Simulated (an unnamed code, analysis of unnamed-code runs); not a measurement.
# Does Br_S go to the (101) surface of LaS2?

Question: does neutral Br_S prefer the (101) surface of LaS2 or the inside, and by how much? The same defect is put at one site in each of several layers from the top towards the middle of one slab. Model: a cell of 48 host atoms with 1 S taken out and 1 Br put in.

Main program and level: unnamed code; plane-wave PAW DFT, PBE and LDA; a slab with vacuum, neutral defects.

## Step 1: The starting structure

The cell holds 48 atoms: 16 La, 31 S and 1 Br. Cell: a = 8.288 Å, b = 11.624 Å, c = 24.000 Å, α = 90.0°, β = 90.0°, γ = 90.0°. It derives from LaS2 (space group P2_1/c), repeated 2×1×1. Vacuum lies along c. Nearest the centre at fractional (0.389, 0.958, 0.772): Br40 at 0.00 Å, S13 at 2.10 Å, La7 at 2.90 Å, La31 at 2.92 Å, S20 at 3.94 Å, S16 at 4.14 Å, S37 at 4.62 Å, La6 at 4.64 Å.

Coordinates:

```xyz
48
Lattice="8.2877 0.0000 0.0000 0.0000 11.6236 0.0000 0.0000 0.0000 24.0000" Properties=species:S:1:pos:R:3
La    1.0139    9.7218    8.5921
La    1.0404    3.7774   14.5052
La    3.2169   10.8930   12.6875
La    3.2265    4.9416    7.0011
La    3.0622    1.7138    9.3018
La    3.0790    7.5464   15.5695
La    1.1669    0.7337   16.8838
La    1.0172    6.8192   11.6630
S     1.2262    0.7678   14.0076
S     1.1660    6.8724    7.5284
S     5.2923    6.3064    5.5047
S     2.9764    2.5341   12.3089
S     3.2583   10.3629   16.5613
S     3.1923    5.1441   10.0399
S     0.1640    3.7071   11.1371
S    -0.9197   11.1335   18.5171
S     1.0321    0.0998   10.5792
S     1.0136    5.9967   16.4196
S     3.0918    8.5834   10.4898
S     3.1733    2.7374   16.2583
S     3.0906   11.1561    7.5149
S     3.0631    5.7295   13.4103
S     1.0801    2.9982    7.6254
S     1.0477    8.8864   13.6714
La    5.1574    9.7218    8.5915
La    5.1843    3.7783   14.5059
La    7.3607   10.8942   12.6880
La    7.3704    4.9421    7.0022
La    7.2061    1.7129    9.3011
La    7.2232    7.5467   15.5694
La    5.3105    0.7343   16.8837
La    5.1609    6.8193   11.6629
S     5.3689    0.7681   14.0079
S     5.3086    6.8716    7.5303
S     9.4357    6.3051    5.5034
S     7.1187    2.5334   12.3089
S     7.4019   10.3634   16.5615
S     7.3368    5.1438   10.0403
S     4.3085    3.7083   11.1368
Br    3.2241   11.1326   18.5170
S     5.1756    0.0997   10.5789
S     5.1575    5.9972   16.4202
S     7.2357    8.5832   10.4893
S     7.3177    2.7372   16.2581
S     7.2346   11.1555    7.5145
S     7.2069    5.7296   13.4105
S     5.2241    2.9981    7.6252
S     5.1920    8.8865   13.6713
```

The cell's shortest repeat is 8.3 Å.

## Step 2: The clean slab

The slab is cut stoichiometric, symmetric and without a dipole, at the in-plane lattice of the database's bulk structure, and all its atoms relax. Miller indices refer to pymatgen's conventional standard cell, whose axes can be ordered otherwise than in the space-group symbol.

The input, slab/input.yaml:

```yaml
crystal:
  lattice:
    - [4.143841, 0.0, 0.0]
    - [0.0, 11.623603, 0.0]
    - [0.0, 0.0, 24.0]
  atoms:
    - { symbol: La, position: [0.2899808, 0.8224546, 0.3566376] }
    - { symbol: La, position: [0.2899808, 0.3220844, 0.5985296] }
    - { symbol: La, position: [0.7899808, 0.9255095, 0.5224164] }
    - { symbol: La, position: [0.7899808, 0.4258797, 0.2805245] }
    - { symbol: La, position: [0.7100192, 0.1756946, 0.4014704] }
    - { symbol: La, position: [0.7100192, 0.6753244, 0.6433624] }
    - { symbol: La, position: [0.2100192, 0.0718993, 0.7194755] }
    - { symbol: La, position: [0.2100192, 0.5722695, 0.4775836] }
    - { symbol: S, position: [0.3500748, 0.0495411, 0.5951234] }
    - { symbol: S, position: [0.3500748, 0.5499113, 0.3532314] }
    - { symbol: S, position: [0.8500748, 0.698423, 0.2839307] }
    - { symbol: S, position: [0.8500748, 0.1980528, 0.5258226] }
    - { symbol: S, position: [0.6499252, 0.9478677, 0.6467686] }
    - { symbol: S, position: [0.6499252, 0.4482379, 0.4048766] }
    - { symbol: S, position: [0.1499252, 0.2997262, 0.4741774] }
    - { symbol: S, position: [0.1499252, 0.799356, 0.7160693] }
    - { symbol: S, position: [0.2636859, 0.0033941, 0.4420864] }
    - { symbol: S, position: [0.2636859, 0.5030239, 0.6839783] }
    - { symbol: S, position: [0.7636859, 0.74457, 0.4369677] }
    - { symbol: S, position: [0.7636859, 0.2441998, 0.6788596] }
    - { symbol: S, position: [0.7363141, 0.9947551, 0.3160217] }
    - { symbol: S, position: [0.7363141, 0.4943849, 0.5579136] }
    - { symbol: S, position: [0.2363141, 0.2535791, 0.3211404] }
    - { symbol: S, position: [0.2363141, 0.753209, 0.5630323] }
basis:
  ecutwfc: 420
  xc_grid: 2
hamiltonian:
  xc: pbe
  pseudopotentials: { kind: paw, paw: { folder: soft_1 } }
kpoints:
  mp_grid: { grid: [4, 2, 1] }
scf:
  occupations: { method: fermi_dirac, width: 0.01 }
  max_iter: 100
relax:
  f_tol: 0.01
  max_steps: 100
  random_displacement: { amplitude: 0.03, seed: 1705 }
output:
  forces: true
  eigenvalues: true
```

The run is started by

```bash
dft run input.yaml --threads 32 --pin off --max-ram 84787MiB --backend cuda --events-out ev --progress --plain --runs-dir out --max-vram 78GiB
```

Numbers of over 12 decimals in the logs are rounded to 6 here.

Log:

```text
[... repeated set-up lines and file paths are left out, and long positions are rounded to six places ...]
[...]
Engine: dft, aarch64-unknown-linux-gnu
[...]
Pseudopotential: La, paw, valence charge 11, recommended cutoff 420 eV (normal), soft_1/La.paw
Pseudopotential: S, paw, valence charge 6, recommended cutoff 420 eV (normal), soft_1/S.paw
Functional definition: PBE
[...]
Crystal: 24 atoms, lattice volume = 1155.993 Å³
Basis set: ecut = 420 eV, 22535 PW (Γ), exchange–correlation on 60×160×324 points (8 copies of the dense FFT grid, shifted against one another)
Bands: 116, of which v1, the nominal top of the filled ones, is band 92 counted from 1 (91 counted from 0)
[...]
k-points: 6 of 8 (time reversal used)
[...]
relax step   1: F+E_penalty+E_count = -64471.53454464 eV  Δ(F+E_penalty+E_count) = +0.000e0 eV  max|allowed force component| = 2.347e0 eV/Å  Δτ_max = 0.0000 Å  (22 SCF iters, dr2 threshold 2.50e-6 eV, [...]
[...]
relax step   8: F+E_penalty+E_count = -64475.00663442 eV  Δ(F+E_penalty+E_count) = -3.697e-1 eV  max|allowed force component| = 4.345e-1 eV/Å  Δτ_max = 0.1941 Å  (8 SCF iters, dr2 threshold 1.00e-4 eV [...]
[...]
relax step  28: F+E_penalty+E_count = -64476.81167611 eV  Δ(F+E_penalty+E_count) = +2.708e-3 eV  max|allowed force component| = 1.322e-1 eV/Å  Δτ_max = 0.1074 Å  (6 SCF iters, dr2 threshold 8.00e-6 eV [...]
[...]
SCF 31 converged in 6 iterations: F = -64476.823251 eV  dr2 = 2.97e-8
[...]
--- Relaxed structure (32 steps of the walk, 31 accepted, 0 SCFs on fresh bases) ---
[...]
```

It took 25 s on 1 × NVIDIA GB200 with 32 threads of Arm Neoverse V2, shared host; peak memory 1.2 GiB; 2.1 min of CPU time.

The steps of the relaxation (22 of 32):

| step | energy less that of the first step (eV) | largest force component (eV/Å) |
| --- | --- | --- |
| 1 | 0.0000 | 2.3472 |
| 2 | -1.6189 | 0.8785 |
| 4 | -2.7528 | 0.3086 |
| 5 | -2.8462 | 0.1895 |
| 7 | -3.1024 | 0.3675 |
| 8 | -3.4721 | 0.4345 |
| 10 | -3.8112 | 0.7962 |
| 11 | -4.0458 | 0.2250 |
| 13 | -4.1546 | 0.2532 |
| 14 | -4.2022 | 0.2071 |
| 16 | -4.3558 | 0.4327 |
| 17 | -4.5016 | 0.6739 |
| 19 | -4.8834 | 0.3714 |
| 20 | -4.9399 | 0.3117 |
| 22 | -5.0557 | 0.3013 |
| 23 | -5.1231 | 0.5389 |
| 25 | -5.2534 | 0.2893 |
| 26 | -5.2685 | 0.2831 |
| 28 | -5.2771 | 0.1322 |
| 29 | -5.2875 | 0.0927 |
| 31 | -5.2887 | 0.0147 |
| 32 | -5.2888 | 0.0076 |

Relaxation step 28 was tried and not accepted.

The atoms that moved most (Å, from the sites as typed, ahead of the random displacement, the mean shift of all atoms taken out):

| atom | dx | dy | dz | length |
| --- | --- | --- | --- | --- |
| S11 | 1.768 | -1.813 | -1.303 | 2.848 |
| S16 | -1.542 | 1.841 | 1.342 | 2.751 |
| S13 | 0.564 | -0.654 | 1.049 | 1.359 |
| S10 | -0.287 | 0.481 | -0.941 | 1.096 |
| S12 | -0.548 | 0.232 | -0.302 | 0.668 |
| S14 | 0.498 | -0.064 | 0.332 | 0.602 |
| S15 | -0.459 | 0.224 | -0.235 | 0.562 |
| La7 | 0.295 | -0.101 | -0.373 | 0.487 |

The relaxed structure:

```xyz
24
Lattice="4.1438 0.0000 0.0000 0.0000 11.6236 0.0000 0.0000 0.0000 24.0000" Properties=species:S:1:pos:R:3
La    1.0132    9.7215    8.5915
La    1.0401    3.7782   14.5046
La    3.2164   10.8946   12.6875
La    3.2267    4.9421    7.0011
La    3.0615    1.7132    9.3009
La    3.0797    7.5470   15.5691
La    1.1674    0.7342   16.8848
La    1.0175    6.8197   11.6627
S     1.2253    0.7666   14.0092
S     1.1658    6.8729    7.5269
S     5.2923    6.3048    5.5021
S     2.9761    2.5338   12.3085
S     3.2592   10.3631   16.5626
S     3.1935    5.1459   10.0396
S     0.1641    3.7074   11.1362
S    -0.9192   11.1316   18.5188
S     1.0310    0.0991   10.5793
S     1.0139    5.9975   16.4203
S     3.0916    8.5840   10.4911
S     3.1738    2.7367   16.2580
S     3.0899   11.1554    7.5149
S     3.0627    5.7293   13.4111
S     1.0800    2.9982    7.6248
S     1.0477    8.8860   13.6730
```

With the common shift taken out, atoms move by up to 2.85 Å from the bulk-cut sites, and by up to 1.34 Å along the normal.

On a dense mesh the slab's energy differs by under 1 meV an atom, so the sampling is kept; the layers are compared at one sampling, where most of this error should cancel, which was not tested.

## Step 3: Does the supercell reconstruct?

The clean supercell is relaxed from displaced atoms, since a reconstruction that only the larger cell allows would otherwise be counted to the defect.

The input, pristine.relax/input.yaml:

```yaml
crystal:
  lattice:
    - [8.287682, 0.0, 0.0]
    - [0.0, 11.623603, 0.0]
    - [0.0, 0.0, 24.0]
  atoms:
    - { symbol: La, position: [0.12225512, 0.8363568, 0.35797919] }
    - { symbol: La, position: [0.12550114, 0.32504701, 0.60435812] }
    - { symbol: La, position: [0.38809904, 0.93728199, 0.5286451] }
    - { symbol: La, position: [0.3893401, 0.42517447, 0.29171214] }
[... 38 atom lines left out ...]
    - { symbol: S, position: [0.87304073, 0.7384994, 0.43712982] }
    - { symbol: S, position: [0.88295828, 0.23544078, 0.67741516] }
    - { symbol: S, position: [0.8728316, 0.95972384, 0.31312021] }
    - { symbol: S, position: [0.86954986, 0.49290265, 0.55879465] }
    - { symbol: S, position: [0.63030998, 0.25794122, 0.31770037] }
    - { symbol: S, position: [0.6264209, 0.76447841, 0.56970631] }
basis:
  ecutwfc: 420
  xc_grid: 2
hamiltonian:
  xc: pbe
  pseudopotentials: { kind: paw, paw: { folder: soft_1 } }
kpoints:
  mp_grid: { grid: [2, 2, 1] }
scf:
  occupations: { method: fermi_dirac, width: 0.01 }
  max_iter: 80
output:
  forces: true
relax:
  f_tol: 0.015
  max_steps: 80
  random_displacement: { amplitude: 0.05, seed: 1714 }
```

Log:

```text
[...]
Crystal: 48 atoms, lattice volume = 2311.985 Å³
Basis set: ecut = 420 eV, 45181 PW (Γ), exchange–correlation on 120×160×324 points (8 copies of the dense FFT grid, shifted against one another)
Bands: 232, of which v1, the nominal top of the filled ones, is band 184 counted from 1 (183 counted from 0)
[...]
k-points: 4
[...]
SCF iter   2: F=—  HF=-128953.142904 eV  |F-HF|=—  |Δ(HF+E_count)|=   2.99e-1  Δρ=2.50e-3  dr2=1.33e-1  ethr=3.96e-4  ⟨swp⟩=6.0  Hψ=1180  notcnv=0  defer=171
[...]
SCF iter   7: F=-128953.131265 eV  HF=-128953.131267 eV  |F-HF|=1.64e-6  |Δ(HF+E_count)|=   1.74e-5  Δρ=1.34e-5  dr2=9.02e-6  ethr=5.99e-9  ⟨swp⟩=5.8  Hψ=3488  notcnv=0
[...]
SCF 3 converged in 10 iterations: F = -128953.619645 eV  dr2 = 1.62e-8
[...]
SCF 7 converged in 6 iterations: F = -128953.646696 eV  dr2 = 3.40e-8
relax step   7: F+E_penalty+E_count = -128953.64669620 eV  Δ(F+E_penalty+E_count) = -1.481e-4 eV  max|allowed force component| = 6.375e-3 eV/Å  Δτ_max = 0.0041 Å  (6 SCF iters, accepted)
SCF converged after 6 iterations
[...]
--- Relaxed structure (7 steps of the walk, 6 accepted, 0 SCFs on fresh bases) ---
[...]
```

Run time: 6 s. Hardware: 1 × NVIDIA GB200 with 32 threads; peak memory 1.4 GiB.

Atoms end at most 0.00 Å from the small cell's positions, so the small cell's structure is at least a local minimum.

## Step 4: The defect, layer by layer

Each layer's defect is relaxed from random displacements. Layer 1 is shown in full.

The input, layer1_M1.relax/input.yaml:

```yaml
crystal:
  lattice:
    - [8.287682, 0.0, 0.0]
    - [0.0, 11.623603, 0.0]
    - [0.0, 0.0, 24.0]
  atoms:
    - { symbol: La, position: [0.12233318, 0.83638661, 0.35800603] }
    - { symbol: La, position: [0.12554119, 0.32497486, 0.60438256] }
    - { symbol: La, position: [0.38815083, 0.93714472, 0.52864419] }
    - { symbol: La, position: [0.38931449, 0.42513848, 0.29171446] }
    - { symbol: La, position: [0.36949389, 0.14744467, 0.38757449] }
    - { symbol: La, position: [0.37152028, 0.64923381, 0.64872777] }
    - { symbol: La, position: [0.14080247, 0.06312468, 0.70349323] }
    - { symbol: La, position: [0.12273576, 0.58666682, 0.48596003] }
    - { symbol: S, position: [0.14796031, 0.06605442, 0.5836482] }
    - { symbol: S, position: [0.1406925, 0.59124122, 0.31368328] }
    - { symbol: S, position: [0.63856885, 0.54255475, 0.22936202] }
    - { symbol: S, position: [0.35914092, 0.21801365, 0.51287177] }
    - { symbol: S, position: [0.39314428, 0.89153636, 0.69005219] }
    - { symbol: S, position: [0.38518614, 0.44255373, 0.41832961] }
    - { symbol: S, position: [0.0197912, 0.3189319, 0.46404683] }
    - { symbol: S, position: [-0.11096672, 0.95783718, 0.77154452] }
    - { symbol: S, position: [0.12452922, 0.00858241, 0.44080093] }
    - { symbol: S, position: [0.12229848, 0.51591141, 0.68414858] }
    - { symbol: S, position: [0.37306027, 0.73844434, 0.43707668] }
    - { symbol: S, position: [0.38289713, 0.23550623, 0.67742924] }
    - { symbol: S, position: [0.37291922, 0.95978341, 0.31312208] }
    - { symbol: S, position: [0.36959894, 0.49292255, 0.55876362] }
    - { symbol: S, position: [0.1303279, 0.25793709, 0.31772434] }
    - { symbol: S, position: [0.12641542, 0.76451761, 0.56964313] }
    - { symbol: La, position: [0.622301, 0.83638493, 0.35797876] }
    - { symbol: La, position: [0.62554714, 0.32505837, 0.60441085] }
    - { symbol: La, position: [0.88815288, 0.93725221, 0.52866632] }
    - { symbol: La, position: [0.88931769, 0.42517474, 0.29175841] }
    - { symbol: La, position: [0.86949808, 0.14736349, 0.38754491] }
    - { symbol: La, position: [0.87155804, 0.64925363, 0.64872335] }
    - { symbol: La, position: [0.64076455, 0.06317357, 0.70348956] }
    - { symbol: La, position: [0.62272375, 0.58667831, 0.48595559] }
    - { symbol: S, position: [0.64781647, 0.06608536, 0.58366434] }
    - { symbol: S, position: [0.64054695, 0.59117658, 0.31376204] }
    - { symbol: S, position: [1.13852397, 0.54243592, 0.2293097] }
    - { symbol: S, position: [0.85894929, 0.21795376, 0.51287006] }
    - { symbol: S, position: [0.89312326, 0.89158006, 0.69006292] }
    - { symbol: S, position: [0.88526637, 0.44253236, 0.41834385] }
    - { symbol: S, position: [0.51986787, 0.31903177, 0.46403335] }
    - { symbol: Br, position: [0.38902844, 0.95775952, 0.77154176] }
    - { symbol: S, position: [0.62449099, 0.00857915, 0.44078718] }
    - { symbol: S, position: [0.62230422, 0.51594873, 0.68417526] }
    - { symbol: S, position: [0.87307276, 0.73843111, 0.437056] }
    - { symbol: S, position: [0.88296556, 0.23548705, 0.67741992] }
    - { symbol: S, position: [0.87293087, 0.95972823, 0.31310486] }
    - { symbol: S, position: [0.86958854, 0.49292414, 0.55877165] }
    - { symbol: S, position: [0.63034863, 0.25792791, 0.3177157] }
    - { symbol: S, position: [0.62647593, 0.76452363, 0.5696382] }
basis:
  ecutwfc: 420
  xc_grid: 2
hamiltonian:
  xc: pbe
  pseudopotentials: { kind: paw, paw: { folder: soft_1 } }
kpoints:
  mp_grid: { grid: [2, 2, 1] }
magnetization:
  spin_polarized: true
  initial_magnetization: 1
  spin_locking: { lock_magnetization: hard }
scf:
  occupations: { method: fermi_dirac, width: 0.01 }
  max_iter: 100
output:
  forces: true
relax:
  f_tol: 0.03
  max_steps: 90
  random_displacement: { amplitude: 0.05, seed: 1706 }
```

Log:

```text
Warning: where an SCF of this run starts from atoms to list the orders of its open shells, La (sites 0, 1, 2, 3, 4, 5, 6, 7, 24, 25, 26, 27, 28, 29, 30, 31, from 0) starts with 0.12 μB on its 4f shell [...]
[...]
Crystal: 48 atoms, lattice volume = 2311.985 Å³
Basis set: ecut = 420 eV, 45181 PW (Γ), exchange–correlation on 120×160×324 points (8 copies of the dense FFT grid, shifted against one another)
[...]
SCF 2 converged in 8 iterations: F = -130834.187881 eV  dr2 = 3.05e-6
[...]
SCF 7 converged in 9 iterations: F = -130835.117474 eV  dr2 = 6.41e-8
[...]
relax step   9: F+E_penalty+E_count = -130835.26516000 eV  Δ(F+E_penalty+E_count) = -7.921e-2 eV  max|allowed force component| = 2.435e-1 eV/Å  Δτ_max = 0.1953 Å  (7 SCF iters, dr2 threshold 1.00e-4 e [...]
[...]
relax step  14: F+E_penalty+E_count = -130835.35677028 eV  Δ(F+E_penalty+E_count) = -3.641e-3 eV  max|allowed force component| = 6.810e-2 eV/Å  Δτ_max = 0.0309 Å  (8 SCF iters, accepted)
[...]
relax step  24: F+E_penalty+E_count = -130835.76021732 eV  Δ(F+E_penalty+E_count) = -2.409e-3 eV  max|allowed force component| = 2.919e-2 eV/Å  Δτ_max = 0.0131 Å  (6 SCF iters, dr2 threshold 4.62e-6 e [...]
[...]
--- Relaxed structure (25 steps of the walk, 25 accepted, 0 SCFs on fresh bases) ---
[...]
```

The job ended after 48 s (1 × NVIDIA GB200 with 32 threads; peak memory 1.8 GiB).

Relaxation path (22 of 25):

| step | energy less that of the first step (eV) | largest force component (eV/Å) |
| --- | --- | --- |
| 1 | 0.0000 | 6.9309 |
| 2 | -1.6965 | 2.4480 |
| 3 | -2.2899 | 0.8843 |
| 4 | -2.3890 | 0.5484 |
| 6 | -2.5725 | 0.1799 |
| 7 | -2.6261 | 0.2744 |
| 8 | -2.6945 | 0.3428 |
| 9 | -2.7738 | 0.2435 |
| 10 | -2.8005 | 0.3119 |
| 11 | -2.8303 | 0.1420 |
| 12 | -2.8521 | 0.0906 |
| 14 | -2.8654 | 0.0681 |
| 15 | -2.8679 | 0.1293 |
| 16 | -2.8802 | 0.1343 |
| 17 | -2.9471 | 0.3543 |
| 18 | -3.0534 | 0.4603 |
| 19 | -3.1911 | 0.2255 |
| 20 | -3.2339 | 0.1314 |
| 22 | -3.2622 | 0.0651 |
| 23 | -3.2664 | 0.0792 |
| 24 | -3.2688 | 0.0292 |
| 25 | -3.2688 | 0.0292 |

The atoms that moved most (Å, from the sites as typed, ahead of the random displacement, the mean shift of all atoms taken out):

| atom | dx | dy | dz | length |
| --- | --- | --- | --- | --- |
| Br40 | -0.140 | 0.964 | 0.641 | 1.166 |
| S13 | -0.059 | 0.315 | -0.870 | 0.927 |
| S36 | -0.309 | -0.534 | 0.588 | 0.852 |
| S15 | 0.379 | -0.014 | 0.022 | 0.380 |
| S38 | 0.025 | -0.305 | 0.069 | 0.314 |
| La27 | -0.045 | -0.234 | -0.172 | 0.294 |
| La8 | 0.061 | -0.182 | -0.173 | 0.259 |
| La26 | -0.058 | 0.149 | 0.182 | 0.242 |

Neighbours of Br40 at the end:

| atom | distance (Å) |
| --- | --- |
| La31 | 2.996 |
| La7 | 3.025 |
| S20 | 3.730 |
| S13 | 3.748 |
| S16 | 4.251 |
| S37 | 5.187 |
| S44 | 5.453 |
| S9 | 5.615 |

Among the bonds that opened: S13–Br40 2.10 to 3.75 Å.

Among the atoms that came to bonding distance: S33–S36 2.09 Å (from 3.01).

All relaxations:

| layer | depth (Å) | moment (μB) | outcome | structures computed | largest displacement from the input (Å) | time |
| --- | --- | --- | --- | --- | --- | --- |
| 1 | 0.00 | 1 | converged | 25 | 1.17 | 48 s |
| 2 | 2.10 | 1 | converged | 17 | 0.40 | 34 s |
| 3 | 1.96 | 1 | converged | 19 | 2.30 | 41 s |
| 4 | 4.51 | 1 | converged | 14 | 0.47 | 35 s |

The relaxation ends 68 meV an atom lower than the displaced start, with a largest force component of 0.029 eV/Å.

(Part 1 of 2 ends here.)

[Logs are printed without paths, hosts, clocks, repeated set-up lines and the standing remarks that a program may print on its own settings, such as how far it seeks lower states.]

[Hosts, paths, dates, database ids (printed as entryN), source tags and the programs' standing remarks are cut or masked in the printed files.]

[Maps of the electrostatic potential energy from the unnamed code leave out the sawtooth potential of an applied field or a dipole correction, so their vacuum need not be flat.]
